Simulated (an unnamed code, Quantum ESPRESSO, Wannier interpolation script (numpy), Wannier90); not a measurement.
# NaVSe2: intrinsic Hall effects, part 3 of 3

How large a transverse current does the Berry curvature of NaVSe2 drive, and how does it follow the filling?

Quantum ESPRESSO and Wannier90; PBE, plane waves, spinors with spin–orbit coupling; Wannier interpolation.

So far. Step 2 (SCF on spinors): The run ends ferromagnetic, in the typed pattern.

**9. Sums over the zone**

Level of this step: Wannier interpolation of PBE plane-wave DFT on spinors with spin-orbit coupling, PseudoDojo norm-conserving fully relativistic potentials; rigid bands, intrinsic parts; majority spin along the axis (Wannier interpolation script (numpy)).

The Berry curvature peaks sharply where spin–orbit coupling splits states near the Fermi energy, so the sum is repeated on finer meshes, and a temperature smooths the occupation step.

A script takes Wannier90's subspace and gauge as they are, with no iterations of its own, and reads the exact spin matrices. Pairs of states closer than 0.02 eV are damped in the spin and orbital sums (the key broadening serves the optics alone). Meshes are rounded to multiples of the Wannier mesh, and the results are averaged over the point group, which imposes its zeros and equalities. Vectors are given as (σ_yz, σ_zx, σ_xy). The axis is that of the majority spin, which the programs print as a positive magnetization (up less down electrons); the magnetic moment of electrons points against their spin, so papers that count along it give the other sign.

The input, berry.in:

```
seed = w
model = wannier90
reduce_mesh = true
fermi_energy = 9.08922
temperature = 300
threads = 4
electrons = 18
moments = -0.000 0.000 -0.004  0.000 -0.000 1.907  0.000 0.000 -0.087  0.000 0.000 -0.087
meshes = 24 24 24  52 52 52  80 80 80
outer_window = -4.87 19.22
frozen_window = -4.87 11.09
broadening = 0.2
plane = -0.0 -0.5 -0.5  0 1 0  0 0 1
plane_points = 61
node_window = 0.2
node_mesh = 14
```

On the command line:

```console
python berry.py berry.in
```

The log of the run:

```text
Wannier interpolation of Berry-phase quantities

 bands 44, functions 28, k-points 64 (4 4 4), neighbours 8
 states in the outer window: 36 to 43; frozen: 20 to 23
 subspace: Omega_I = 37.3795 A^2 [...]; least singular value of the projections 2.31e-01; [...]; share on the trial orbitals 0.9703
 total spread 48.9239 A^2
   n      centre (A)                     spread (A^2)
   1    0.0000    0.0000    0.0000     4.4193
   2    0.0000    0.0000   -0.0001     4.9407
   3    0.0000    0.0000    0.0000     0.9363
   4    0.0000    0.0000    0.0000     1.2649
   5    0.0000    0.0000    0.0000     0.9579
   6    0.0000    0.0000    0.0000     1.0243
[...]
sums are averaged over 12 operations of the point group (6 with time reversal)
 Fermi level of the model for 18 electrons at 300 K: 9.0822 eV (-7 meV from the typed one)
 model ready after 4 s

 anomalous Hall conductivity at the Fermi level (S/cm)
   mesh            T = 0: yz          zx          xy    |  T: yz          zx          xy       seconds   points summed
   24   24   24          0.0         0.0       260.4  |         0.0         0.0       326.5       4.9     13824
   52   52   52          0.0         0.0       285.6  |         0.0         0.0       308.5       5.3     14784
   80   80   80          0.0         0.0       271.4  |         0.0         0.0       309.5      17.5     49984
 mesh 24 24 24: spin Hall z:xy x:yz y:zx    -142.4      -0.7     -35.5; orbital    -147.4     344.2     502.3; Nernst   0.000   0.000   0.315
 mesh 52 52 52: spin Hall z:xy x:yz y:zx    -136.3      -0.7     -35.5; orbital    -147.0     344.4     500.5; Nernst   0.000   0.000   0.164
 mesh 80 80 80: spin Hall z:xy x:yz y:zx    -136.6      -0.7     -35.5; orbital    -147.1     345.1     500.3; Nernst   0.000   0.000   0.170
 largest part removed by the averaging on the shifted mesh 24 24 24 (noise of model and mesh): ahc 4, shc 1, ohc 5

 at the Fermi level, T = 300 K: states below 18.000, density of states 6.951 /eV a cell
 anomalous Nernst conductivity yz zx xy (A/(m K)):     0.000     0.000     0.170
 plasma energies xx yy zz (eV):    1.520    1.520    1.019
 spin moment of the model (muB):    0.000    0.000    2.002
 orbital moment about the atoms (muB):   0.0000   0.0000  -0.1508
 spin Hall conductivity ((hbar/e) S/cm); rows current, columns field
   x         1.7        0.0        0.0
             0.0       -1.7       -0.7
             0.0       35.5        0.0
   y         0.0       -1.7        0.7
            -1.7        0.0        0.0
           -35.5        0.0        0.0
   z         0.0     -136.6        0.0
           136.6        0.0        0.0
             0.0        0.0        0.0
 orbital (atom-centred) Hall conductivity ((hbar/e) S/cm); rows current, columns field
   x       440.8        0.0        0.0
             0.0     -440.8      345.1
             0.0     -500.3        0.0
   y         0.0     -440.8     -345.1
          -440.8        0.0        0.0
           500.3        0.0        0.0
   z         0.0     -147.1        0.0
           147.1        0.0        0.0
             0.0        0.0        0.0
[...]
curvature map on 61 x 61 points: largest |Omega| x y z (A^2)      228.8      298.9      317.1

 touching points of neighbouring bands within 0.2 eV: 0 found (8 s; the search isn't exhaustive)
    k (fractional)              lower band  E-EF (eV)  Chern number

 done after 42 s
```

Wall time 42 s (4 threads of Arm Neoverse V2, shared host); peak memory 0.28 GiB.

The model follows the run's bands within 1.5 eV of the Fermi energy to 18 meV r.m.s. and 123 meV at worst, inside the 50 and 400 meV that were set as limits.

On the meshes from coarse to fine the Hall conductivity along the spin axis at 300 K reads 326, 308 and 310 S/cm. The last step changes it by under 1 %, so at the Fermi energy the sum has settled for this model.

On the meshes from coarse to fine the spin Hall component z:xy at 300 K reads -142, -136 and -137 (hbar/e) S/cm. The last step changes it by under 1 %, so at the Fermi energy the sum has settled for this model.

T = 300 K, mesh [80, 80, 80]. Anomalous Hall conductivity, xy against shift of the Fermi energy, zero at the neutral filling:

```csv
shift of the Fermi energy (eV),"anomalous Hall conductivity, xy (S/cm)"
-1.50,-33.9
-1.35,-14
-1.20,47.9
-1.05,188
-0.95,225
-0.80,369
-0.65,309
-0.50,-92.7
-0.35,-498
-0.20,-92.8
-0.05,258
0.00,310
0.05,269
0.20,30
0.35,-2.3
0.50,0
0.65,0
0.80,0
0.95,-0.5
1.05,-1.4
1.20,-4.9
1.35,5.4
1.50,190
```

T = 300 K, mesh [80, 80, 80]. Anomalous Nernst conductivity, xy against shift of the Fermi energy, zero at the neutral filling:

shift of the Fermi energy (eV), anomalous Nernst conductivity, xy (A/(m K)) and a bar from the least value:
```
    -1.50      -0.19 ###########
    -1.40      -0.10 ############
    -1.30      -0.26 ###########
    -1.20      -0.51 ##########
    -1.10      -0.71 ########
    -1.00      -0.28 ###########
    -0.90      -0.55 #########
    -0.80      -0.79 ########
    -0.65       1.02 ###################
    -0.55       2.47 ###########################
    -0.45       2.97 ##############################
    -0.35      -0.81 ########
    -0.25      -2.13 
    -0.15      -1.20 #####
    -0.05      -1.90 #
     0.00       0.17 ##############
     0.05       0.62 ################
     0.15       1.31 ####################
     0.25       0.24 ##############
     0.35      -0.02 ############
     0.45       0.00 #############
     0.55       0.00 #############
     0.65       0.00 #############
     0.80       0.00 #############
     0.90       0.00 #############
     1.00       0.01 #############
     1.10       0.03 #############
     1.20      -0.04 ############
     1.30      -0.04 ############
     1.40      -0.67 #########
     1.50      -1.28 #####
```

Bands and moments of 0 K. The anomalous Nernst conductivity, xy by T:

```csv
T (K),"anomalous Nernst conductivity, xy (A/(m K))"
50,0.881
100,1.31
150,1.17
200,0.823
300,0.17
400,-0.229
500,-0.462
```

T = 300 K, mesh [80, 80, 80]. The spin Hall conductivity, z:xy by shift of the Fermi energy, zero at the neutral filling:

shift of the Fermi energy (eV), spin Hall conductivity, z:xy ((hbar/e) S/cm) and a bar from the least value:
```
    -1.50        124 ###################
    -1.40        185 ########################
    -1.35        210 #########################
    -1.25        249 ############################
    -1.20        262 #############################
    -1.10        272 ##############################
    -1.00        268 ##############################
    -0.95        256 #############################
    -0.85        209 #########################
    -0.75        152 #####################
    -0.70        140 ####################
    -0.60        108 ##################
    -0.55        107 ##################
    -0.45        257 #############################
    -0.35        260 #############################
    -0.30        196 ########################
    -0.20         54 ##############
    -0.10        -32 ########
    -0.05       -113 ##
     0.00       -137 
     0.05       -120 #
     0.10        -92 ###
     0.20        -12 #########
     0.30          3 ##########
     0.35          2 ##########
     0.45          1 ##########
     0.55          1 ##########
     0.60          1 ##########
     0.70          1 ##########
     0.75          1 ##########
     0.85          1 ##########
     0.95          0 ##########
     1.00          0 ##########
     1.10          0 ##########
     1.20          1 ##########
     1.25          2 ##########
     1.35          8 ###########
     1.40         18 ###########
     1.50         71 ###############
```

Sign(Ω) log10(1 + |Ω|/Å²), Ω along z of the filled states over k along [0.0, 1.0, 0.0] and k along [0.0, 0.0, 1.0].

Values, 12 rows by 16 columns, each cell a mean:
```
-0.01  0.00  0.09  0.14  0.14  0.26  0.09  0.02  0.07  0.09 -0.10 -0.55 -0.59  0.00  0.00 -0.01
 0.00  0.16  1.13  1.02  0.61  0.29  0.10  0.00 -0.13 -0.15 -0.28 -1.06 -1.12  0.14 -0.01  0.00
 0.02  0.87  1.12  0.51  0.09 -0.15 -0.30 -0.31 -0.16 -0.05 -0.10 -0.26  0.95 -0.02 -0.96 -0.43
 0.07  0.57  0.38 -0.01 -0.18 -0.13 -0.04 -0.02  0.14  0.32  0.11  0.11 -0.13 -0.76 -0.90 -0.36
 0.19  0.27  0.01 -0.28 -0.10 -0.02  0.18  0.61  0.63  0.64  0.43  0.23 -0.04 -0.15 -0.15  0.05
 0.02  0.09 -0.17 -0.31 -0.01  0.19  0.63 -0.15 -0.32  0.05  0.88  0.03 -0.07 -0.27  0.02  0.07
 0.07  0.02 -0.27 -0.07  0.03  0.88  0.05 -0.32 -0.15  0.63  0.19 -0.01 -0.31 -0.17  0.09  0.02
 0.05 -0.15 -0.15 -0.04  0.23  0.43  0.64  0.63  0.61  0.18 -0.02 -0.10 -0.28  0.01  0.27  0.19
-0.36 -0.90 -0.76 -0.13  0.11  0.11  0.32  0.14 -0.02 -0.04 -0.13 -0.18 -0.01  0.38  0.57  0.07
-0.43 -0.96 -0.02  0.95 -0.26 -0.10 -0.05 -0.16 -0.31 -0.30 -0.15  0.09  0.51  1.12  0.87  0.02
 0.00 -0.01  0.14 -1.12 -1.06 -0.28 -0.15 -0.13  0.00  0.10  0.29  0.61  1.02  1.13  0.16  0.00
-0.01  0.00  0.00 -0.59 -0.55 -0.10  0.09  0.07  0.02  0.09  0.26  0.14  0.14  0.09  0.00 -0.01
```
Columns: k along [0.0, 1.0, 0.0] from -0.5 to 0.5; rows upwards: k along [0.0, 0.0, 1.0] from -0.5 to 0.5.

Lorentzian half width 0.2 eV; sound only where both levels lie in the frozen window. The interband conductivity by photon energy:

```csv
photon energy (eV),Re xx = Re yy (S/cm),Re zz (S/cm),Re xy (S/cm),Im xy (S/cm)
0.000,1275,772,99,0
0.500,1695,392,46,61
1.000,821,300,15,53
1.500,915,342,11,69
2.000,1603,544,-91,97
2.500,2526,1067,-33,33
3.000,3505,1864,-127,1
3.500,3313,2110,-34,-23
4.000,4506,3523,-77,-21
4.500,4417,3940,-20,-33
5.000,3619,3403,-70,-13
5.500,3035,3008,-56,-98
6.000,2572,2697,11,-115
```

**10. Spin Hall conductivity by postw90**

postw90 gives one component by its own formula, as a check of size and sign.

The input, w.win:

```
(the same file with)
berry = true
berry_task = shc
shc_method = qiao
berry_kmesh = 24 24 24
shc_alpha = 1
shc_beta = 2
shc_gamma = 3
kubo_adpt_smr = false
kubo_smr_fixed_en_width = 0.1
fermi_energy_min = 8.0892
fermi_energy_max = 10.0892
fermi_energy_step = 0.1
```

On the command line:

```console
OMP_NUM_THREADS=1 mpirun -n 4 postw90.x w > shc.out
```

The log of the run:

```text
[excerpt: banners, tables of k-points and intermediate centres left out]
                                    SYSTEM
                                    ------
                              Lattice Vectors (Ang)
                    a_1     1.881527   1.086300   6.770545
                    a_2    -1.881527   1.086300   6.770545
                    a_3     0.000000  -2.172601   6.770545
                   Unit Cell Volume:      83.03005  (Ang^3)
                        Reciprocal-Space Vectors (Ang^-1)
                    b_1     1.669703   0.964004   0.309339
                    b_2    -1.669703   0.964004   0.309339
                    b_3    -0.000000  -1.928008   0.309339
 *----------------------------------------------------------------------------*
 |   Site       Fractional Coordinate          Cartesian Coordinate (Ang)     |
 +----------------------------------------------------------------------------+
 | na   1   0.50000   0.50000   0.50000   |    0.00000  -0.00000  10.15582    |
 | v    1   0.00000   0.00000   0.00000   |    0.00000   0.00000   0.00000    |
 | se   1   0.26389   0.26389   0.26389   |    0.00000  -0.00000   5.35997    |
 | se   2   0.73611   0.73611   0.73611   |   -0.00000  -0.00000  14.95166    |
 *----------------------------------------------------------------------------*
 *-------------------------------- POSTW90 -----------------------------------*
 |  Number of Wannier Functions               :                28             |
 |  Number of electrons per state             :                 1             |
 |  Scissor shift applied to conduction bands :             0.000             |
 |  Number of valence bands                   :       not defined             |
 |  Fermi energy     :      21 steps from    8.089 to   10.089 eV             |
[... cut ...]
 | Completeness relation is fully satisfied [Eq. (B1), PRB 56, 12847 (1997)]  |
 +----------------------------------------------------------------------------+
 |                  b_k Vectors (Ang^-1) and Weights (Ang^2)                  |
 |                  ----------------------------------------                  |
 |            No.         b_k(x)      b_k(y)      b_k(z)        w_b           |
 |            ---        --------------------------------     --------        |
 +----------------------------------------------------------------------------+
 |                           b_k Directions (Ang^-1)                          |
 |                           -----------------------                          |
 |            No.           x           y           z                         |
 |            ---        --------------------------------                     |
 +----------------------------------------------------------------------------+
 Reading restart information from file w.chk :
 written on   at 20:33:14 ... done
 Reading overlaps from w.mmn in get_AA_R
 Computed and read Wannier centres different. This can happen for guiding_centres=T
 Reading spin matrices from w.spn in get_SS_R : Created
 Reading spin matrices from w.spn in get_SHC_R : Created
 Reading overlaps from w.mmn in get_SHC_R
 Properties calculated in module  b e r r y
   * Spin Hall Conductivity
     Qiao's SHC (Phys.Rev.B 98.214402)
     Fermi energy scan
 Calculation started
   k-points       wall      diff
 Interpolation grid: 24 24 24
 Using fixed smearing
       fixed smearing width    0.100 eV
 Output data files related to Spin Hall conductivity:
   * w-shc-fermiscan.dat
 All done: postw90 exiting
```

T = 0 K, mesh [24, 24, 24]. Table of spin Hall conductivity, z:xy by shift of the Fermi energy, zero at the Fermi energy typed for the model:

```csv
shift of the Fermi energy (eV),"spin Hall conductivity, z:xy ((hbar/e) S/cm)"
-1.000,215
-0.900,172
-0.800,129
-0.700,75
-0.600,95
-0.500,170
-0.400,236
-0.300,158
-0.200,46
-0.100,-2
0.000,-75.3
0.100,-54.8
0.200,-2.2
0.300,5
0.400,3.2
0.500,3.2
0.600,3.2
0.700,3.2
0.800,3.2
0.900,3
1.000,2.7
```

The scan is centred on the Fermi energy typed for the model. At zero temperature and on this coarse mesh it is a rough check: at zero shift it gives -75.3, and the dense sum at 300 K gave -137 for this component. The two also damp close pairs of states differently (0.1 and 0.02 eV), which matters where spin–orbit splittings are that small.

**11. Size in conductance quanta**

The volume an atom is 20.76 Å³, and its cube root, d = 2.75 Å, serves as a length scale. One conductance quantum over that length gives (e²/h)/d = 3.874×10⁻⁵ S / 2.75×10⁻⁸ cm = 1409 S/cm. The computed 310 S/cm is 0.22 of that. For a sample with a resistivity of 50 μΩ cm (σ = 2×10⁴ S/cm, a value assumed for the example) the Hall angle would be 310/20000 = 1.6 %.

**12. Results**

- state: ferromagnetic
- anomalous Hall conductivity at 300 K (yz, zx, xy): 0, 0, 310 S/cm
- anomalous Nernst conductivity at 300 K (yz, zx, xy): 0, 0, 0.17 A/(m K)
- spin Hall conductivity z:xy (spin:current,field) at 300 K: -137 (hbar/e) S/cm
- Wannier functions: 28, miss along the path 18 meV r.m.s. near the Fermi energy

**Reading.** At 300 K the intrinsic Hall conductivity along the spin axis is 310 S/cm. The spin Hall conductivity z:xy is -137 (hbar/e) S/cm. Within ±1.0 eV this spin Hall component is largest in size, about 278, with the Fermi energy shifted by -0.40 eV, and it changes sign in that range; away from zero shift the mesh wasn't checked. A shift of the Fermi energy by ±0.1 eV moves the largest component between 78.4 and 310 S/cm, so doping, disorder or another functional can change it much. The Nernst value follows the slope of the Hall curve: the Mott formula on that slope gives -0.079 A/(m K) against 0.17 from the full integral, so the curve bends within a few kT and the linear formula is rough. The curvature is concentrated in small spots (up to 317 Å² on the map), which is why the sums need dense meshes. In the results only the spin Hall component with the spin along the moments is given; where spin–orbit splittings are small, it also hangs on the damping of close pairs (0.02 eV here). Only the intrinsic part is computed; wherever there are carriers, scattering adds side-jump and skew parts of either sign. The typed magnetic state was kept; it was not shown to be the lowest, and a real sample may order otherwise. The cell comes from a database of computed structures and need not be a phase that has been made.

[Logs and program files are shortened in this print: banners, set-up blocks, solver, clock and traceback lines can be left out without a mark of their own.]

[Logs are printed without paths, hosts, clocks, repeated set-up lines and the standing remarks that a program may print on its own settings, such as how far it seeks lower states.]

[Hosts, paths, dates, database ids (printed as entryN), source tags and the programs' standing remarks are cut or masked in the printed files.]

[Where a cell is said to come from a database of computed structures, the database is the Materials Project.]

[Lattice constants of own cells that a recipe calls measured were typed without a cited source.]

[This study's Quantum ESPRESSO runs used version 7.5.]
